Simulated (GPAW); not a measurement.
## Near-edge structure at the Cu K edge of KCuCl3 (Pm-3m)

Aim: the near-edge shape at the Cu K edge of KCuCl3 (Pm-3m), and what the core hole does to it.

Main program and level: GPAW 26.7.0; X-ray absorption from dipole matrix elements to empty bands, plane-wave PAW LDA.

## Step 1: Starting point

The structure is cubic, space group Pm-3m (No. 221). The conventional cell has a = 4.798 Å, b = 4.798 Å, c = 4.798 Å, α = 90.00°, β = 90.00°, γ = 90.00°. Nearest to Cu lie 6 Cl at 2.40 Å. Nearest to K lie 12 Cl at 3.39 Å. Cl has 2 Cu at 2.40 Å and 4 K at 3.39 Å nearest. Farther neighbours and most contacts between anions are not listed.

Coordinates:

```cif
data_structure
_symmetry_space_group_name_H-M 'P 1'
_symmetry_Int_Tables_number 1
_cell_length_a 4.7981
_cell_length_b 4.7981
_cell_length_c 4.7981
_cell_angle_alpha 90.000
_cell_angle_beta 90.000
_cell_angle_gamma 90.000
_cell_volume 110.46
loop_
_atom_site_label
_atom_site_type_symbol
_atom_site_fract_x
_atom_site_fract_y
_atom_site_fract_z
_atom_site_occupancy
Cu1 Cu 0.50000 0.50000 0.50000 1
K2 K 0.00000 0.00000 0.00000 1
Cl3 Cl 0.50000 0.50000 0.00000 1
Cl4 Cl 0.50000 0.00000 0.50000 1
Cl5 Cl 0.00000 0.50000 0.50000 1
```

## Step 2: The field without a hole

The ground state comes first: it tells whether the system has a gap, which decides how the excited electron is treated.

scf.py

```python
import numpy as np
from ase import Atoms
from ase.parallel import parprint, paropen
from gpaw import GPAW, PW, FermiDirac, Mixer, MixerDif, setup_paths
from gpaw.test import gen
setup_paths.insert(0, '.')
gen('Cu', name='nch1s', xcname='LDA', corehole=(1, 0, 0), write_xml=True)
from gpaw.mpi import world
world.barrier()

atoms = Atoms('CuKCl3',
    cell=[[4.79805202, 0, 0],
     [0, 4.79805202, 0],
     [0, 0, 4.79805202]],
    scaled_positions=[[0.5, 0.5, 0.5],
     [0, 0, 0],
     [0.5, 0.5, 0],
     [0.5, 0, 0.5],
     [0, 0.5, 0.5]],
    magmoms=[1.0, 0.0, 0.0, 0.0, 0.0],
    pbc=True)
atoms.calc = calc = GPAW(legacy_gpaw=True, mode=PW(430, force_complex_dtype=True), xc='LDA', setups={0: 'nch1s'},
    kpts={'size': (5, 5, 5), 'gamma': True}, occupations=FermiDirac(0.05),
    charge=0, mixer=MixerDif(0.05, 8, 50), maxiter=150,
    convergence={'density': 0.0001, 'eigenstates': 1e-6}, txt='scf.txt')
energy = atoms.get_potential_energy() + calc.get_reference_energy()
ef = calc.get_fermi_level()
out = dict(energy=energy, fermi=ef, forces=atoms.get_forces().tolist(), magmoms=atoms.get_magnetic_moments().tolist())
parprint(f'all-electron energy {energy:.4f} eV, Fermi level {ef:.4f} eV')
ev = np.array([[calc.get_eigenvalues(k, s) for k in range(len(calc.get_ibz_k_points()))] for s in range(calc.get_number_of_spins())])
out['homo'], out['lumo'], out['counts'] = ev[ev < ef].max(), ev[ev > ef].min(), sorted(set((ev < ef).sum((0, 2)).tolist()))
out['filled'] = (ev[:, 0] < ef).sum(1).tolist()
import json
with paropen('out.json', 'w') as f:
    json.dump(out, f)
```

Launch:

```
$ OMP_NUM_THREADS=1 mpirun -n 4 gpaw python scf.py
```

Numbers of over 12 decimals in the logs are rounded to 6 here.

The program printed:

```text
Input parameters:
  convergence: {density: 0.0001,
                eigenstates: 1e-06}
  kpts: {gamma: True,
         size: (5, 5, 5)}
  maxiter: 150
  mixer: {backend: pulay,
          beta: 0.05,
          method: difference,
          nmaxold: 8,
          weight: 50}
  mode: {ecut: 430.0,
         force_complex_dtype: True,
         name: pw}
  occupations: {fixmagmom: False,
                name: fermi-dirac,
                width: 0.05}
  setups: {0: nch1s}

Initialize ...

[... PAW data sets ...]

Reference energy: -98849.155938  # eV

Spin-polarized calculation.
Initial magnetic moment: 1.000000

[... convergence settings ...]
Symmetries present (total): 48
  [... symmetry matrices ...]

125 k-points: 5 x 5 x 5 Monkhorst-Pack grid
10 k-points in the irreducible part of the Brillouin zone
       k-points in crystal coordinates                weights
   0:     0.00000000    0.00000000    0.00000000          1/125
   1:     0.20000000    0.00000000    0.00000000          6/125
   2:     0.20000000    0.20000000    0.00000000         12/125
   3:     0.20000000    0.20000000    0.20000000          8/125
   4:     0.40000000    0.00000000    0.00000000          6/125
   5:     0.40000000    0.20000000    0.00000000         24/125
   6:     0.40000000    0.20000000    0.20000000         24/125
   7:     0.40000000    0.40000000    0.00000000         12/125
   8:     0.40000000    0.40000000    0.20000000         24/125
   9:     0.40000000    0.40000000    0.40000000          8/125

Wave functions: Plane wave expansion
  Cutoff energy: 430.000 eV
  Number of coefficients (min, max): 2205, 2257
  Pulay-stress correction: 0.000000 eV/Ang^3 (de/decut=0.000000)
  Using FFTW library
  Wavefunction extrapolation:
    Improved wavefunction reuse through dual PAW basis

Occupation numbers: Fermi-Dirac:
  width: 0.0500  # eV

Eigensolver
   Davidson(niter=2)

Densities:
  Coarse grid: 24*24*24 grid
  Fine grid: 48*48*48 grid
  Total Charge: 0.000000

Density mixing:
  Method: difference
  Backend: pulay
  Linear mixing parameter: 0.05
  old densities: 8
  Width of damping distribution: 1.1
  Damping of long wavelength oscillations: 50

[... Hamiltonian set-up ...]
Number of atoms: 5
Number of atomic orbitals: 26
Number of bands in calculation: 26
Number of valence electrons: 41
Bands to converge: occupied

... initialized

Initializing position-dependent things.

Density initialized from atomic densities
Creating initial wave functions:
  26 bands from LCAO basis set

Positions:
   0 Cu     2.399026    2.399026    2.399026    ( 0.0000,  0.0000,  1.0000)
   1 K      0.000000    0.000000    0.000000    ( 0.0000,  0.0000,  0.0000)
   2 Cl     2.399026    2.399026    0.000000    ( 0.0000,  0.0000,  0.0000)
   3 Cl     2.399026    0.000000    2.399026    ( 0.0000,  0.0000,  0.0000)
   4 Cl     0.000000    2.399026    2.399026    ( 0.0000,  0.0000,  0.0000)

Unit cell:
           periodic     x           y           z      points  spacing
  1. axis:    yes    4.798052    0.000000    0.000000    24     0.1999
  2. axis:    yes    0.000000    4.798052    0.000000    24     0.1999
  3. axis:    yes    0.000000    0.000000    4.798052    24     0.1999

  Lengths:   4.798052   4.798052   4.798052
  Angles:   90.000000  90.000000  90.000000

Effective grid spacing dv^(1/3) = 0.1999

iter:   1   -20.265620                   +0.9943
iter:   2   -19.693557   -1.13  -1.37    +0.3912
iter:   3   -18.923484   -0.28  -1.42    +0.1031
iter:   4   -18.414460   -1.65  -1.65    +0.0146
iter:   5   -18.741184   -1.98  -1.61    +0.0191
iter:   6   -18.483174   -1.05  -1.51    +0.0129
iter:   7   -18.468287   -2.49  -2.04    +0.0109
iter:   8   -18.293037   -2.06  -2.05    +0.0061
iter:   9   -18.282382   -2.57  -2.56    +0.0041
iter:  10   -18.288021c  -3.02  -2.94    +0.0023
iter:  11   -18.281913c  -3.56  -2.72    +0.0010
iter:  12   -18.281881c  -4.51  -3.47    -0.0002
iter:  13   -18.281888c  -5.50  -3.81    -0.0001
iter:  14   -18.281883c  -5.80  -4.23c   -0.0001
iter:  15   -18.281883c  -6.88c -4.58c   -0.0001

Converged after 15 iterations.

Dipole moment: (-0.000000, -0.000000, -0.000000) |e|*Ang

Total magnetic moment: (0.000000, 0.000000, -0.000058)
Local magnetic moments:
   0 Cu ( 0.000000,  0.000000, -0.000034)
   1 K  ( 0.000000,  0.000000,  0.000000)
   2 Cl ( 0.000000,  0.000000, -0.000004)
   3 Cl ( 0.000000,  0.000000, -0.000004)
   4 Cl ( 0.000000,  0.000000, -0.000004)

Energy contributions relative to reference atoms: (reference = -98849.155938)

Kinetic:         -4.507690
Potential:       +2.180780
External:        +0.000000
XC:             -15.417079
Entropy (-ST):   -0.016864
Local:           -0.529463
SIC:             +0.000000
--------------------------
Free energy:    -18.290315
Extrapolated:   -18.281883

Spin contamination: 0.000000 electrons
Showing only first 2 kpts
                      Up                     Down
 Kpt  Band  Eigenvalues  Occupancy  Eigenvalues  Occupancy
  0    18      1.26187    1.00000      1.26186    1.00000
  0    19      1.26187    1.00000      1.26186    1.00000
  0    20      1.26187    1.00000      1.26186    1.00000
  0    21      4.84626    0.00000      4.84626    0.00000

  1    18      1.22086    1.00000      1.22084    1.00000
  1    19      1.26595    1.00000      1.26594    1.00000
  1    20      1.26595    1.00000      1.26594    1.00000
  1    21      5.63016    0.00000      5.63015    0.00000

Fermi level: 2.26291

No gap
No difference between direct/indirect transitions

Forces in eV/Ang:
  0 Cu    0.00000    0.00000    0.00000
  1 K     0.00000    0.00000    0.00000
  2 Cl   -0.00000   -0.00000    0.00000
  3 Cl   -0.00000    0.00000    0.00000
  4 Cl    0.00000   -0.00000    0.00000
Scalar-relativistic atomic LDA calculation for Cu (Copper, Z=29)
Core hole in 1s state (1s occupation: 2.0)
600 radial gridpoints.
|------------------------------------------------|
|------------------------------------------------|
[... the atom generator's iteration count ...]

Energy contributions:
-------------------------
Kinetic:    +1675.285700
XC:           -64.895881
Potential:  -3262.312180
-------------------------
Total:      -1651.922361

state      eigenvalue         ekin         rmax
-----------------------------------------------
1s^2.0 :  -324.467727   418.664247        0.034
2s^2.0 :   -38.956231    78.634526        0.197
2p^6.0 :   -33.679353    76.825479        0.158
3s^2.0 :    -4.193271    17.288793        0.614
3p^6.0 :    -2.647366    15.189343        0.619
3d^10.0:    -0.195673     9.285239        0.600
4s^1.0 :    -0.178486     1.169252        2.257
4p^0.0 :    -0.028757     0.396770        3.504
-----------------------------------------------
(units: Bohr and Hartree)

Generating PAW setup
Kinetic energy of the core from tauc = 1596.294566
Cutoffs:
rc(s)=2.200
rc(p)=2.200
rc(d)=2.000
rc(vbar)=1.800
rc(comp)=2.000
rc(nct)=2.200

Kinetic energy of the core states: 1581.264061
Charge: 0.0
Core electrons: 18.0
Valence electrons: 11.0
Pseudo-core charge: 0.387458
Shape function alpha=2.500
Pseudo-electron charge 4.216968
state    eigenvalue         norm
--------------------------------
4s(1) :    -0.178486     1.057125
*s    :     0.821514
4p(0) :    -0.028757     1.001617
*p    :     0.971243
3d(10):    -0.195673     0.277238
*d    :     0.804327
--------------------------------

Diagonalizing with gridspacing h=0.050

state   all-electron     PAW
-------------------------------
4s:      -0.178486    -0.178572
4p:      -0.028757    -0.028678
3d:      -0.195673    -0.196155
*f:                    0.071609
-------------------------------
all-electron energy -98867.4378 eV, Fermi level 2.2629 eV
```

The job ended after 9.1 s (4 MPI ranks of Intel Xeon 6975P-C (Granite Rapids), shared host; peak memory 0.18 GiB; 35 s of CPU time).

The mesh shows no gap, so the system is treated as a metal and the core electron is put at the Fermi level (neutral cell).

## Step 3: Spectrum without a core hole, Cu atom 1

Without a hole the spectrum is the empty density of states of the right symmetry on the absorber, weighted by matrix elements. It needs only the small cell and serves as the baseline. The data set with a hole of occupation 0 only carries the core orbital.

The absorber has 6 Cl at 2.40 Å (octahedral, site symmetry m-3m).

xas.py

```python
import numpy as np
from ase import Atoms
from ase.parallel import parprint, paropen
from gpaw import GPAW, PW, FermiDirac, Mixer, MixerDif, setup_paths
from gpaw.test import gen
setup_paths.insert(0, '.')
gen('Cu', name='nch1s', xcname='LDA', corehole=(1, 0, 0), write_xml=True)
from gpaw.mpi import world
world.barrier()

atoms = Atoms('CuKCl3',
    cell=[[4.79805202, 0, 0],
     [0, 4.79805202, 0],
     [0, 0, 4.79805202]],
    scaled_positions=[[0.5, 0.5, 0.5],
     [0, 0, 0],
     [0.5, 0.5, 0],
     [0.5, 0, 0.5],
     [0, 0.5, 0.5]],
    magmoms=[1.0, 0.0, 0.0, 0.0, 0.0],
    pbc=True)
atoms.calc = calc = GPAW(legacy_gpaw=True, mode=PW(430, force_complex_dtype=True), xc='LDA', setups={0: 'nch1s'},
    kpts={'size': (7, 7, 7), 'gamma': True}, occupations=FermiDirac(0.1),
    charge=0, mixer=MixerDif(0.05, 8, 50), maxiter=150,
    convergence={'density': 0.0001, 'eigenstates': 1e-6}, txt='scf.txt')
energy = atoms.get_potential_energy() + calc.get_reference_energy()
ef = calc.get_fermi_level()
out = dict(energy=energy, fermi=ef, forces=atoms.get_forces().tolist(), magmoms=atoms.get_magnetic_moments().tolist())
parprint(f'all-electron energy {energy:.4f} eV, Fermi level {ef:.4f} eV')
ev = np.array([[calc.get_eigenvalues(k, s) for k in range(len(calc.get_ibz_k_points()))] for s in range(calc.get_number_of_spins())])
out['homo'], out['lumo'], out['counts'] = ev[ev < ef].max(), ev[ev > ef].min(), sorted(set((ev < ef).sum((0, 2)).tolist()))
out['filled'] = (ev[:, 0] < ef).sum(1).tolist()

from ase.units import Ha
from gpaw.xas import dipole_matrix_elements
nb = int(calc.get_number_of_electrons() / 2) + 69
top, nb = nb, nb + 8 + nb // 12
nscf = calc.fixed_density(kpts={'size': (4, 4, 4), 'gamma': True}, nbands=nb,
    convergence={'bands': top, 'eigenstates': 5e-3}, maxiter=60, txt='nscf.txt')
cell = atoms.cell.array
ops = [cell.T @ U.T @ np.linalg.inv(cell.T) for U in nscf.wfs.kd.symmetry.op_scc]
E = np.arange(-25, 34, 0.1)
fwhm = np.interp(E, [4, 25], [1.55, 3.5])
Y, X, zero, highest = 0, 0, 1e9, 1e9
for spin in range(nscf.get_number_of_spins()):
    wfs = nscf.wfs
    mine = wfs.bd.get_slice()  # this rank's bands
    A = dipole_matrix_elements(wfs.setups[0])
    eps = np.zeros((wfs.kd.nibzkpts, nb))
    d = np.zeros((3, A.shape[1], wfs.kd.nibzkpts, nb), complex)
    for kpt in wfs.kpt_u:
        if kpt.s == spin and 0 in kpt.P_ani:
            eps[kpt.k, mine] = kpt.eps_n * Ha
            d[:, :, kpt.k, mine] = (kpt.weight * wfs.nspins / 2) ** 0.5 * np.inner(A, kpt.P_ani[0])
    world.sum(eps)
    world.sum(d)
    T = np.einsum('amkn,bmkn->abkn', d, d.conj()).real
    T = sum(np.einsum('ai,ijkn,bj->abkn', R, T, R) for R in ops) / len(ops)
    empty = eps > ef
    zero, highest = min(zero, eps[empty].min()), min(highest, eps[:, top - 1].min())
    lines = [(eps, T, empty)] if spin == 0 else lines + [(eps, T, empty)]
for eps, T, empty in lines:
    f = np.einsum('aakn->akn', T).reshape(3, -1)
    x = eps.ravel() - zero
    w = np.interp(x, E, fwhm) / 2.35482
    g = np.exp(-0.5 * ((E[:, None] - x) / w) ** 2) / (w * (2 * np.pi) ** 0.5)
    Y = Y + (f * empty.ravel()) @ g.T
    X = X + (f * ~empty.ravel()) @ g.T
out.update(E=E.round(2).tolist(), xas=Y.tolist(), xes=X.tolist(), zero=zero, valid=highest - zero, nk=len(eps), nb=nb)
for i in range(0, len(E), 10):
    parprint(f'{E[i]:7.2f}', *(f'{v:10.3e}' for v in Y[:, i]))
import json
with paropen('out.json', 'w') as f:
    json.dump(out, f)
```

Launch:

```
$ OMP_NUM_THREADS=1 mpirun -n 4 gpaw python xas.py
```

The program printed:

```text
Input parameters:
  convergence: {density: 0.0001,
                eigenstates: 1e-06}
  kpts: {gamma: True,
         size: (7, 7, 7)}
  maxiter: 150
  mixer: {backend: pulay,
          beta: 0.05,
          method: difference,
          nmaxold: 8,
          weight: 50}
  mode: {ecut: 430.0,
         force_complex_dtype: True,
         name: pw}
  occupations: {fixmagmom: False,
                name: fermi-dirac,
[...]
4s:      -0.178486    -0.178572
4p:      -0.028757    -0.028678
3d:      -0.195673    -0.196155
*f:                    0.071609
-------------------------------
all-electron energy -98867.4121 eV, Fermi level 2.4421 eV
 -25.00 4.444e-255 4.444e-255 4.444e-255
 -24.00 3.053e-245 3.053e-245 3.053e-245
 -23.00 1.340e-235 1.340e-235 1.340e-235
 -22.00 3.757e-226 3.757e-226 3.757e-226
[...]
32.00  4.659e-07  4.659e-07  4.659e-07
  33.00  3.810e-07  3.810e-07  3.810e-07
[key lines of the parts left out:]
Converged after 15 iterations.
Dipole moment: (-0.000000, -0.000000, -0.000000) |e|*Ang
Free energy:    -18.283996
Fermi level: 2.44213
```

Wall time 20 s (4 MPI ranks); peak memory 0.26 GiB; 77 s of CPU time.

The Cu K spectrum, Cu atom 1, no core hole (energy from the lowest empty level; intensity scaled to a mean of 1 over the first 20 eV):

| E (eV) | intensity |
| --- | --- |
| -2.0 | 0.00 |
| -1.5 | 0.00 |
| -1.0 | 0.01 |
| -0.5 | 0.02 |
| 0.0 | 0.03 |
| 0.5 | 0.02 |
| 1.0 | 0.01 |
| 1.5 | 0.00 |
| 2.0 | 0.00 |
| 2.5 | 0.01 |
| 3.0 | 0.05 |
| 3.5 | 0.12 |
| 4.0 | 0.20 |
| 4.5 | 0.27 |
| 5.0 | 0.33 |
| 5.5 | 0.46 |
| 6.0 | 0.69 |
| 6.5 | 0.96 |
| 7.0 | 1.22 |
| 7.5 | 1.41 |
| 8.0 | 1.55 |
| 8.5 | 1.64 |
| 9.0 | 1.74 |
| 9.5 | 1.85 |
| 10.0 | 1.88 |
| 10.5 | 1.76 |
| 11.0 | 1.54 |
| 11.5 | 1.35 |
| 12.0 | 1.22 |
| 12.5 | 1.17 |
| 13.0 | 1.18 |
| 13.5 | 1.21 |
| 14.0 | 1.20 |
| 14.5 | 1.11 |
| 15.0 | 0.98 |
| 15.5 | 0.89 |
| 16.0 | 0.90 |
| 16.5 | 1.00 |
| 17.0 | 1.17 |
| 17.5 | 1.38 |
| 18.0 | 1.57 |
| 18.5 | 1.71 |
| 19.0 | 1.74 |
| 19.5 | 1.63 |
| 20.0 | 1.42 |
| 20.5 | 1.18 |
| 21.0 | 0.97 |
| 21.5 | 0.85 |
| 22.0 | 0.81 |
| 22.5 | 0.82 |
| 23.0 | 0.85 |
| 23.5 | 0.87 |
| 24.0 | 0.89 |
| 24.5 | 0.92 |
| 25.0 | 0.98 |
| 25.5 | 1.05 |
| 26.0 | 1.12 |
| 26.5 | 1.17 |
| 27.0 | 1.20 |
| 27.5 | 1.20 |
| 28.0 | 1.20 |
| 28.5 | 1.21 |
| 29.0 | 1.24 |
| 29.5 | 1.30 |
| 30.0 | 1.38 |
| 30.5 | 1.44 |
| 31.0 | 1.47 |
| 31.5 | 1.44 |
| 32.0 | 1.37 |

Main maxima below 30 eV (height): 9.8 eV (1.89), 13.6 eV (1.22) and 18.8 eV (1.74). A K edge sees empty p states on the absorber.

The same matrix elements for filled bands give the Cu K emission of Cu atom 1 (ground-state approximation; energy from the lowest empty level, largest value 1):

| E (eV) | emission |
| --- | --- |
| -24.00 | 0.00 |
| -23.25 | 0.00 |
| -22.50 | 0.00 |
| -21.75 | 0.00 |
| -21.00 | 0.00 |
| -20.25 | 0.00 |
| -19.50 | 0.00 |
| -18.75 | 0.00 |
| -18.00 | 0.00 |
| -17.25 | 0.00 |
| -16.50 | 0.00 |
| -15.75 | 0.01 |
| -15.00 | 0.08 |
| -14.25 | 0.17 |
| -13.50 | 0.12 |
| -12.75 | 0.02 |
| -12.00 | 0.00 |
| -11.25 | 0.00 |
| -10.50 | 0.00 |
| -9.75 | 0.00 |
| -9.00 | 0.00 |
| -8.25 | 0.00 |
| -7.50 | 0.00 |
| -6.75 | 0.02 |
| -6.00 | 0.10 |
| -5.25 | 0.35 |
| -4.50 | 0.84 |
| -3.75 | 0.91 |
| -3.00 | 0.39 |
| -2.25 | 0.20 |
| -1.50 | 0.24 |
| -0.75 | 0.29 |
| 0.00 | 0.21 |
| 0.75 | 0.05 |
| 1.50 | 0.00 |
| 2.25 | 0.00 |
| 3.00 | 0.00 |

Emission maxima: -14.2 eV (0.17), -4.0 eV (1.00) and -0.8 eV (0.29).

## Step 4: Reference energy of the supercell

The photon energy needs a difference of total energies, so the cell and mesh of the coming hole run are first run without a hole.

Changes to scf.py since step 2:

```diff
@@ -10,15 +10,20 @@
 
-atoms = Atoms('CuKCl3',
-    cell=[[4.79805202, 0, 0],
-     [0, 4.79805202, 0],
-     [0, 0, 4.79805202]],
-    scaled_positions=[[0.5, 0.5, 0.5],
+atoms = Atoms('Cu2K2Cl6',
+    cell=[[4.79805202, 0, 4.79805202],
+     [0, 4.79805202, 4.79805202],
+     [-4.79805202, 0, 4.79805202]],
+    scaled_positions=[[0.25, 0.5, 0.75],
+     [0.75, 0.5, 0.25],
      [0, 0, 0],
+     [0.5, 0, 0.5],
+     [0, 0.5, 0.5],
      [0.5, 0.5, 0],
-     [0.5, 0, 0.5],
-     [0, 0.5, 0.5]],
-    magmoms=[1.0, 0.0, 0.0, 0.0, 0.0],
+     [0.5, 0, 0],
+     [0, 0, 0.5],
+     [0, 0.5, 0],
+     [0.5, 0.5, 0.5]],
+    magmoms=[1.0, 1.0, 0.0, 0.0, 0.0, 0.0, 0.0, 0.0, 0.0, 0.0],
     pbc=True)
 atoms.calc = calc = GPAW(legacy_gpaw=True, mode=PW(430, force_complex_dtype=True), xc='LDA', setups={0: 'nch1s'},
-    kpts={'size': (5, 5, 5), 'gamma': True}, occupations=FermiDirac(0.05),
+    kpts={'size': (4, 4, 4), 'gamma': True}, occupations=FermiDirac(0.1),
     charge=0, mixer=MixerDif(0.05, 8, 50), maxiter=150,
```

Launch:

```
$ OMP_NUM_THREADS=1 mpirun -n 4 gpaw python scf.py
```

The program printed:

```text
Input parameters:
  convergence: {density: 0.0001,
                eigenstates: 1e-06}
  kpts: {gamma: True,
         size: (4, 4, 4)}
  maxiter: 150
  mixer: {backend: pulay,
          beta: 0.05,
          method: difference,
          nmaxold: 8,
          weight: 50}
  mode: {ecut: 430.0,
         force_complex_dtype: True,
         name: pw}
  occupations: {fixmagmom: False,
                name: fermi-dirac,
[...]
*s    :     0.821514
4p(0) :    -0.028757     1.001617
*p    :     0.971243
3d(10):    -0.195673     0.277238
*d    :     0.804327
--------------------------------

Diagonalizing with gridspacing h=0.050

state   all-electron     PAW
-------------------------------
4s:      -0.178486    -0.178572
4p:      -0.028757    -0.028678
3d:      -0.195673    -0.196155
*f:                    0.071609
-------------------------------
all-electron energy -197734.8647 eV, Fermi level 2.4480 eV
[key lines of the parts left out:]
Converged after 15 iterations.
Dipole moment: (0.000000, -0.000000, -0.000000) |e|*Ang
Free energy:    -36.594305
Fermi level: 2.44801
```

The job ended after 23 s (4 MPI ranks; peak memory 0.35 GiB; 90 s of CPU time).

Reference energy: -197734.865 eV with the cores included.

(Part 1 of 2 ends here.)

[Banner, clock and machine lines of the logs are left out without a mark of their own.]

[Logs are printed without paths, hosts, clocks, repeated set-up lines and the standing remarks that a program may print on its own settings, such as how far it seeks lower states.]

[Hosts, paths, dates, database ids (printed as entryN), source tags and the programs' standing remarks are cut or masked in the printed files.]

[Lists of maxima count a maximum above −3 eV only where it reaches 4 % of the highest in the window and stands out from its surroundings by 2 % of it (1.5 % where it reaches 55 %); shoulders and weaker maxima are passed over, and of the rest the first, up to two pre-edge ones and the few strongest are named.]
